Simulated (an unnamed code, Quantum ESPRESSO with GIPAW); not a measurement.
# K8Br3Cl5: NMR lines of the sites in substituted KBr

The structure was built from a prototype and need not be the compound's stable phase.

Which local units give which NMR lines? A small periodic model is made and every site computed. The system is K8Br3Cl5, made from KBr: 5 of 8 Br replaced by Cl at random.

## 1. Relaxation by DFT

NMR parameters follow bond lengths and angles closely, so the start is relaxed by DFT first. Cell and atoms are free.

This step: DFT, PBEsol, plane-wave PAW, default files, scalar-relativistic, relaxation (unnamed code).

Input file input.yaml:

```yaml
crystal:
  lattice:
    - [7.928848, 0.0, 0.0]
    - [0.0, 7.928848, 0.0]
    - [0.0, 0.0, 7.928848]
  atoms:
    - { symbol: K, position: [0.998367, 0.002829, 0.000749] }
    - { symbol: K, position: [0.991827, 0.999724, 0.494502] }
    - { symbol: K, position: [0.002593, 0.499646, 0.995193] }
    - { symbol: K, position: [0.001857, 0.501601, 0.499853] }
    - { symbol: K, position: [0.50535, 0.998821, 0.005145] }
    - { symbol: K, position: [0.498914, 0.001471, 0.503914] }
    - { symbol: K, position: [0.501211, 0.497984, 0.004307] }
    - { symbol: K, position: [0.499211, 0.501385, 0.505353] }
    - { symbol: Br, position: [0.247176, 0.245966, 0.252095] }
    - { symbol: Br, position: [0.247696, 0.747802, 0.757632] }
    - { symbol: Br, position: [0.749704, 0.248849, 0.753995] }
    - { symbol: Cl, position: [0.250977, 0.244966, 0.757] }
    - { symbol: Cl, position: [0.247885, 0.751297, 0.251829] }
    - { symbol: Cl, position: [0.751089, 0.252215, 0.255679] }
    - { symbol: Cl, position: [0.757877, 0.751935, 0.250697] }
    - { symbol: Cl, position: [0.748995, 0.75248, 0.744138] }
kpoints:
  mp_grid: { grid: [2, 2, 2] }
scf:
  occupations: { method: fermi_dirac, width: 0.05 }
hamiltonian:
  xc: pbesol
output:
  forces: true
  stress: true
relax:
  f_tol: 0.03
  max_steps: 100
  escape_saddle: false
  cell: { stress_tol: 0.3, fix: [] }
```

Command:

```console
$ dft run input.yaml --threads 4 --pin off --max-ram 8192MiB --backend cpu --events-out ev --progress --plain --runs-dir out
```

Numbers of over 12 decimals in the logs are rounded to 6 here.

What it wrote:

```text
Engine: dft, aarch64-unknown-linux-gnu
Pseudopotentials: kind: paw
Pseudopotential: K, paw, valence charge 9, recommended cutoff 420 eV (normal), K.paw
Pseudopotential: Br, paw, valence charge 7, recommended cutoff 420 eV (normal), Br.paw
Pseudopotential: Cl, paw, valence charge 7, recommended cutoff 420 eV (normal), Cl.paw
Functional definition: PBEsol
  exchange = pbesol_x
  correlation = pbesol_c
Crystal: 16 atoms, lattice volume = 498.460 Å³
Basis set: ecut = 420 eV, 9771 PW (Γ), exchange–correlation on 108×108×108 points (8 copies of the dense FFT grid, shifted against one another)
Bands: 80, of which v1, the nominal top of the filled ones, is band 64 counted from 1 (63 counted from 0)
Symmetry: 1 space group operations
Space group: P1 (ITA 1), of the structure as read, at distance tolerance 7.9e-5 Å
k-points: 8
Non-local potential: K, projectors of the file, l = 0: 3, l = 1: 2, l = 2: 2
Non-local potential: Br, projectors of the file, l = 0: 2, l = 1: 2, l = 2: 2
Non-local potential: Cl, projectors of the file, l = 0: 2, l = 1: 2, l = 2: 2
PAW form: soft (Blöchl's): semilocal exchange-correlation on the pseudo side does not see the compensation charge
PAW frozen core: K, regenerated for the run's functional, and the local potential with it (the file was generated under x = pbe(κ = 0.804, μ = 0.219515), c = pbe(β = 0.066725))
PAW frozen core: Br, regenerated for the run's functional, and the local potential with it (the file was generated under x = pbe(κ = 0.804, μ = 0.219515), c = pbe(β = 0.066725))
PAW frozen core: Cl, regenerated for the run's functional, and the local potential with it (the file was generated under x = pbe(κ = 0.804, μ = 0.219515), c = pbe(β = 0.066725))
PAW one-centre angular grid: K, 110 points (default); XC on 64 Gauss nodes
PAW one-centre angular grid: Br, 110 points (default); XC on 64 Gauss nodes
PAW one-centre angular grid: Cl, 110 points (default); XC on 64 Gauss nodes
Initial density: superposition of atomic densities (neutral atoms: chi_scale 0, normalization atom), corrected by the library's trained network
Initial wavefunctions: pseudopotential atomic-orbital guess
Functional: x = pbesol(κ = 0.804, μ = 0.123457), c = pbesol(β = 0.046)
SCF iter   1: F=—  HF=-25670.356705 eV  |F-HF|=—  |Δ(HF+E_count)|=         —  Δρ=3.14e-3  dr2=7.20e-2  ethr=1.77e-3  ⟨swp⟩=13.2  Hψ=3632  notcnv=0  defer=3
preconditioner: auto → Resta (q_TF=auto, 2.175 Å⁻¹)  ε∞=2.6  [insulator: Δε(μ)=4.052 eV  Ē_g=13.890 eV  σ=0.050 eV  W_gap=1.00  n_scr=80 (ndim 8)  ℏωp=17.6 eV  f_vac=0.014  D(μ)=0.00/eV (n_scr^D=0)  ε∞_Penn≈2.6]
SCF iter   2: F=—  HF=-25670.335120 eV  |F-HF|=—  |Δ(HF+E_count)|=   2.16e-2  Δρ=1.16e-3  dr2=7.50e-3  ethr=5.63e-5  ⟨swp⟩=2.0  Hψ=967  notcnv=0  defer=22
SCF iter   3: F=—  HF=-25670.334074 eV  |F-HF|=—  |Δ(HF+E_count)|=   1.05e-3  Δρ=3.69e-4  dr2=5.59e-4  ethr=5.86e-6  ⟨swp⟩=2.1  Hψ=772  notcnv=0  defer=22
SCF iter   4: F=—  HF=-25670.334275 eV  |F-HF|=—  |Δ(HF+E_count)|=   2.00e-4  Δρ=5.71e-5  dr2=2.04e-5  ethr=4.36e-7  ⟨swp⟩=2.8  Hψ=1017  notcnv=0  defer=22
SCF iter   5: F=—  HF=-25670.334788 eV  |F-HF|=—  |Δ(HF+E_count)|=   5.13e-4  Δρ=1.62e-5  dr2=9.32e-7  ethr=1.60e-8  ⟨swp⟩=2.0  Hψ=1001  notcnv=0  defer=22
SCF iter   6: F=-25670.334790 eV  HF=-25670.334790 eV  |F-HF|=3.54e-8  |Δ(HF+E_count)|=   1.99e-6  Δρ=3.08e-6  dr2=5.78e-8  ethr=7.81e-11  ⟨swp⟩=4.9  Hψ=2234  notcnv=0
SCF 1 converged in 6 iterations: F = -25670.334790 eV  dr2 = 5.78e-8
[...]
relax step   1: F+E_penalty+E_count = -25670.33478994 eV  Δ(F+E_penalty+E_count) = +0.000e0 eV  max|allowed force component| = 9.006e-2 eV/Å  Δτ_max = 0.0000 Å  P = -1.699 GPa  Ω = 498.460 Å³  (6 SCF iters, dr2 threshold 1.00e-7 eV, accepted)
[...]
relax step   2: F+E_penalty+E_count = -25670.56574932 eV  Δ(F+E_penalty+E_count) = -2.310e-1 eV  max|allowed force component| = 4.709e-2 eV/Å  Δτ_max = 0.0349 Å  P = -1.062 GPa  Ω = 474.031 Å³  energy of the carried Pulay correction = +5.271e-4 eV  (5 SCF iters, dr2 threshold 1.60e-6 eV, accepted)
[...]
relax step   4: F+E_penalty+E_count = -25670.67449526 eV  Δ(F+E_penalty+E_count) = -1.449e-2 eV  max|allowed force component| = 8.038e-3 eV/Å  Δτ_max = 0.0262 Å  P = -0.020 GPa  Ω = 445.989 Å³  energy of the carried Pulay correction = +1.166e-3 eV  (5 SCF iters, dr2 threshold 5.13e-7 eV, accepted)
[...]
relax step   5: F+E_penalty+E_count = -25670.67308070 eV  Δ(F+E_penalty+E_count) = +1.415e-3 eV  max|allowed force component| = 8.048e-3 eV/Å  Δτ_max = 0.0000 Å  P = -0.019 GPa  Ω = 445.989 Å³  stress off target by 3.78e-2 GPa  SCF on the basis re-selected at this cell (its energy is not comparable with the rows above)  (3 SCF iters)
basis re-selected at this cell: Δ(F+E_penalty+E_count) = +1.415e-3 eV, ΔP = +0.001 GPa vs the last step (what re-selecting the basis moved, of the pressure what is left beyond the Pulay correction that the steps carried, after the strain that the cell walked since its last selection, with what the two solves' SCF thresholds leave and, on support functions, any second-order correction that the steps lacked; it is no m [...]
SCF converged after 3 iterations
Free energy (F): -25670.673081 eV
Harris-Foulkes:  -25670.673081 eV  (|F-HF|=1.62e-9)
Internal energy: -25670.673081 eV  (E = F + TS)
E sigma→0 (E₀):  -25670.673081 eV
Fermi energy:    5.077446 eV
--- Per-component energies (eV) ---
  E_band       = -899.097175
  E_kinetic    = 3241.229752
  E_local      = -5876.453355  (includes V_loc(G=0)·N_el)
  E_nonlocal   = 464.341736
  E_hartree    = 1881.964839
  E_xc         = -2388.695610
  E_vxc        = -2236.165873  (∫ρ·V_xc dr)
  E_paw        = -15911.486865  (= ΣΔE_a)
  E_vpaw       = -255.980637  (= ΣTr[D̂ρ^β])
  E_aug_tail   = 0.000441  (compensation charges beyond the density's cutoff)
  E_ewald      = -7083.106071
  E_core_change = 1.532053  (= ΣΔE_core)
  E_smearing   = -0.000000  (= −TS)
  E_closure    = 0.000000  (closes the sum)
  Σ components = -25670.673081   (vs F -25670.673081, Δ=0.00e0)
--- Forces (eV/Å), atoms counted from 1 ---
  atom   1  K     -0.00480303     0.00731176    -0.00388116
  atom   2  K     -0.00123880     0.00798092     0.00539071
  atom   3  K     -0.00334380    -0.00722784    -0.00492622
  atom   4  K     -0.00145090    -0.00681771     0.00521739
  atom   5  K      0.00256645     0.00804802    -0.00648520
  atom   6  K      0.00474340     0.00723704     0.00414300
  atom   7  K      0.00334354    -0.00695243    -0.00593462
  atom   8  K      0.00249216    -0.00748405     0.00417587
  atom   9  Br    -0.00129205    -0.00217755    -0.00064389
  atom  10  Br    -0.00147314     0.00042580     0.00090060
  atom  11  Br     0.00160681    -0.00142402     0.00130100
  atom  12  Cl    -0.00325999    -0.00056541    -0.00071618
  atom  13  Cl    -0.00381813     0.00147804    -0.00215189
  atom  14  Cl     0.00233945    -0.00004611    -0.00206836
  atom  15  Cl     0.00172344    -0.00046729     0.00166379
  atom  16  Cl     0.00187072     0.00067989     0.00400511
  max |Σ_I F_I| component: 1.00e-5 eV/Å
--- Stress (GPa, compression-positive) ---
       -0.037280      -0.004124       0.001083
       -0.004124      -0.004573       0.000245
        0.001083       0.000245      -0.013874
  P = ⅓ Tr σ = -0.0186 GPa (-0.186 kbar)
--- Relaxed structure (4 steps of the walk, 4 accepted, 1 SCFs on fresh bases) ---
  F+E_penalty+E_count = -25670.67308070 eV   max|allowed force component| = 8.048e-3 eV/Å   (the final SCF, on the basis selected at the relaxed cell)
  cell:  # Å, volume = 445.9892 Å³
    - [7.643531, 0.00276486, -0.00103065]
    - [0.00276486, 7.637806, -0.000290875]
    - [-0.00103065, -0.000290875, 7.639443]
  atoms:
    - { symbol: K, position: [0.998037, -0.00273327, 0.00446876] }
    - { symbol: K, position: [0.997186, 0.996943, 0.498988] }
    - { symbol: K, position: [-0.002374, 0.502837, 1.004681] }
    - { symbol: K, position: [-0.00253937, 0.502645, 0.499291] }
    - { symbol: K, position: [0.502742, 0.997005, 0.00500532] }
    - { symbol: K, position: [0.502040, -0.00272351, 0.499645] }
    - { symbol: K, position: [0.502395, 0.502564, 0.0048609] }
    - { symbol: K, position: [0.502504, 0.502838, 0.499382] }
    - { symbol: Br, position: [0.249849, 0.250048, 0.252140] }
    - { symbol: Br, position: [0.249917, 0.749891, 0.752144] }
    - { symbol: Br, position: [0.750217, 0.249990, 0.752157] }
    - { symbol: Cl, position: [0.250532, 0.249932, 0.752206] }
    - { symbol: Cl, position: [0.250521, 0.749873, 0.252330] }
    - { symbol: Cl, position: [0.749694, 0.249945, 0.252329] }
    - { symbol: Cl, position: [0.750227, 0.749999, 0.251304] }
    - { symbol: Cl, position: [0.749782, 0.749917, 0.751148] }
```

It took 14 s on 4 threads of Arm Neoverse V2, shared host; peak memory 1.2 GiB.

The steps of the relaxation:

| step | energy less that of the first step (eV) | largest force component (eV/Å) | pressure (GPa) | volume (Å³) |
| --- | --- | --- | --- | --- |
| 1 | 0.0000 | 0.0901 | -1.70 | 498.46 |
| 2 | -0.2310 | 0.0471 | -1.06 | 474.03 |
| 3 | -0.3252 | 0.0456 | 0.44 | 436.57 |
| 4 | -0.3397 | 0.0080 | -0.02 | 445.99 |
| 5* | -0.3383 | 0.0080 | -0.02 | 445.99 |

Relaxation steps marked * repeat the geometry before them on a plane-wave basis chosen anew for their cell, so energy and pressure can jump there.

| cell as run | before | after | change |
| --- | --- | --- | --- |
| a (Å) | 7.929 | 7.644 | -3.6 % |
| b (Å) | 7.929 | 7.638 | -3.7 % |
| c (Å) | 7.929 | 7.639 | -3.7 % |
| β (°) | 90.00 | 90.02 | +0.0 % |
| γ (°) | 90.00 | 89.96 | -0.0 % |
| volume (Å³/atom) | 31.15 | 27.87 | -10.5 % |

The atoms that moved most (Å, as changes of fractional coordinates times the final cell):

| atom | dx | dy | dz | length |
| --- | --- | --- | --- | --- |
| K3 | -0.038 | 0.024 | 0.072 | 0.085 |
| Cl15 | -0.058 | -0.015 | 0.005 | 0.061 |
| K2 | 0.041 | -0.021 | 0.034 | 0.057 |
| Cl16 | 0.006 | -0.020 | 0.054 | 0.057 |
| K8 | 0.025 | 0.011 | -0.046 | 0.053 |
| Cl12 | -0.003 | 0.038 | -0.037 | 0.053 |
| K6 | 0.024 | -0.032 | -0.033 | 0.052 |
| K1 | -0.003 | -0.042 | 0.028 | 0.051 |

The relaxed structure:

```cif
data_structure
_symmetry_space_group_name_H-M 'P 1'
_symmetry_Int_Tables_number 1
_cell_length_a 7.6435
_cell_length_b 7.6378
_cell_length_c 7.6394
_cell_angle_alpha 90.004
_cell_angle_beta 90.015
_cell_angle_gamma 89.959
_cell_volume 445.99
loop_
_atom_site_label
_atom_site_type_symbol
_atom_site_fract_x
_atom_site_fract_y
_atom_site_fract_z
_atom_site_occupancy
K1 K 0.99804 0.99727 0.00447 1
K2 K 0.99719 0.99694 0.49899 1
K3 K 0.99763 0.50284 0.00468 1
K4 K 0.99746 0.50265 0.49929 1
K5 K 0.50274 0.99700 0.00501 1
K6 K 0.50204 0.99728 0.49964 1
K7 K 0.50239 0.50256 0.00486 1
K8 K 0.50250 0.50284 0.49938 1
Br9 Br 0.24985 0.25005 0.25214 1
Br10 Br 0.24992 0.74989 0.75214 1
Br11 Br 0.75022 0.24999 0.75216 1
Cl12 Cl 0.25053 0.24993 0.75221 1
Cl13 Cl 0.25052 0.74987 0.25233 1
Cl14 Cl 0.74969 0.24994 0.25233 1
Cl15 Cl 0.75023 0.75000 0.25130 1
Cl16 Cl 0.74978 0.74992 0.75115 1
```

## 2. Electric field gradients

Quadrupolar couplings follow from the ground-state density, with its shape near the nuclei restored by PAW, so they come from a single point.

This step: DFT, PBEsol, plane waves, default PAW files, scalar-relativistic, field gradients, on the relaxed atoms.

Input file input.yaml:

```yaml
crystal:
  lattice:
    - [7.64353075, 0.00276486, -0.00103065]
    - [0.00276486, 7.63780619, -0.00029088]
    - [-0.00103065, -0.00029088, 7.63944329]
  atoms:
    - { symbol: K, position: [0.99803717, -0.00273327, 0.00446876] }
    - { symbol: K, position: [0.9971858, 0.9969433, 0.49898779] }
[... 8 atom lines left out ...]
    - { symbol: Br, position: [0.75021675, 0.24999018, 0.75215739] }
    - { symbol: Cl, position: [0.2505322, 0.24993151, 0.75220612] }
    - { symbol: Cl, position: [0.25052106, 0.74987345, 0.25233044] }
    - { symbol: Cl, position: [0.74969409, 0.2499448, 0.25232925] }
    - { symbol: Cl, position: [0.75022695, 0.74999942, 0.25130436] }
    - { symbol: Cl, position: [0.74978229, 0.74991736, 0.75114781] }
kpoints:
  mp_grid: { grid: [3, 3, 3] }
scf:
  occupations: { method: fixed }
hamiltonian:
  xc: pbesol
  pseudopotentials: { kind: paw, frozen_core: stored }
output:
  forces: true
  stress: true
  efg: { quadrupole_moments_barn: { K: 0.0603, Br: 0.2579, Cl: -0.08112 } }
```

Command:

```console
$ dft run input.yaml --threads 2 --pin off --max-ram 5120MiB --backend cpu --events-out ev --progress --plain --runs-dir out
```

What it wrote:

```text
[... set-up, SCF cycles and energies left out ...]
--- PAW observables at the nuclei: V_zz in 10²¹ V/m², potentials from the cell's mean, atoms counted from 1 ---
  atom   1  K  V_zz =    +0.080029   η = 0.2233   by run symmetry: allowed   C_q = +0.1167 MHz
            electrostatic potential = -2063.632124 V   contact ρ = none
  atom   2  K  V_zz =    +0.095679   η = 0.0579   by run symmetry: allowed   C_q = +0.1395 MHz
            electrostatic potential = -2063.633807 V   contact ρ = none
  atom   3  K  V_zz =    +0.071968   η = 0.1763   by run symmetry: allowed   C_q = +0.1049 MHz
            electrostatic potential = -2063.633041 V   contact ρ = none
  atom   4  K  V_zz =    +0.094260   η = 0.1959   by run symmetry: allowed   C_q = +0.1374 MHz
            electrostatic potential = -2063.634747 V   contact ρ = none
  atom   5  K  V_zz =    +0.062998   η = 0.0916   by run symmetry: allowed   C_q = +0.0919 MHz
            electrostatic potential = -2063.635684 V   contact ρ = none
  atom   6  K  V_zz =    +0.092607   η = 0.1809   by run symmetry: allowed   C_q = +0.1350 MHz
            electrostatic potential = -2063.637513 V   contact ρ = none
  atom   7  K  V_zz =    +0.076275   η = 0.2858   by run symmetry: allowed   C_q = +0.1112 MHz
            electrostatic potential = -2063.636643 V   contact ρ = none
  atom   8  K  V_zz =    +0.102888   η = 0.0981   by run symmetry: allowed   C_q = +0.1500 MHz
            electrostatic potential = -2063.638413 V   contact ρ = none
  atom   9  Br V_zz =    -0.612842   η = 0.0167   by run symmetry: allowed   C_q = -3.8217 MHz
            electrostatic potential = -4905.809028 V   contact ρ = none
  atom  10  Br V_zz =    -0.635453   η = 0.0409   by run symmetry: allowed   C_q = -3.9627 MHz
            electrostatic potential = -4905.806455 V   contact ρ = none
  atom  11  Br V_zz =    -0.551955   η = 0.0039   by run symmetry: allowed   C_q = -3.4420 MHz
            electrostatic potential = -4905.817904 V   contact ρ = none
  atom  12  Cl V_zz =    -0.003634   η = 0.2204   by run symmetry: allowed   C_q = +0.0071 MHz
            electrostatic potential = -1774.543009 V   contact ρ = none
  atom  13  Cl V_zz =    +0.385727   η = 0.0407   by run symmetry: allowed   C_q = -0.7566 MHz
            electrostatic potential = -1774.361611 V   contact ρ = none
  atom  14  Cl V_zz =    +0.369272   η = 0.1265   by run symmetry: allowed   C_q = -0.7243 MHz
            electrostatic potential = -1774.374578 V   contact ρ = none
  atom  15  Cl V_zz =    +0.035531   η = 0.4196   by run symmetry: allowed   C_q = -0.0697 MHz
            electrostatic potential = -1774.277498 V   contact ρ = none
  atom  16  Cl V_zz =    +0.374583   η = 0.1656   by run symmetry: allowed   C_q = -0.7347 MHz
            electrostatic potential = -1774.371655 V   contact ρ = none
```

Elapsed: 21 s, on 2 threads of Intel Xeon at 2.30GHz, shared host; peak memory 0.88 GiB; 33 s of CPU time.

The largest coupling is 4.0 MHz, on Br10 (Br bound to K8).

(Continued in part 2 of 2.)

[Banner, clock, file and message-heading lines were taken out of the pw.x and gipaw.x logs.]

[Logs are printed without paths, hosts, clocks, repeated set-up lines and the standing remarks that a program may print on its own settings, such as how far it seeks lower states.]

[Hosts, paths, dates, database ids (printed as entryN), source tags and the programs' standing remarks are cut or masked in the printed files.]

[Where a shifted k mesh is named, it is that of the shielding runs; field gradients and relaxations by the unnamed code can have run on the unshifted mesh.]

[This study's Quantum ESPRESSO runs used a patched development version (8.0dev).]
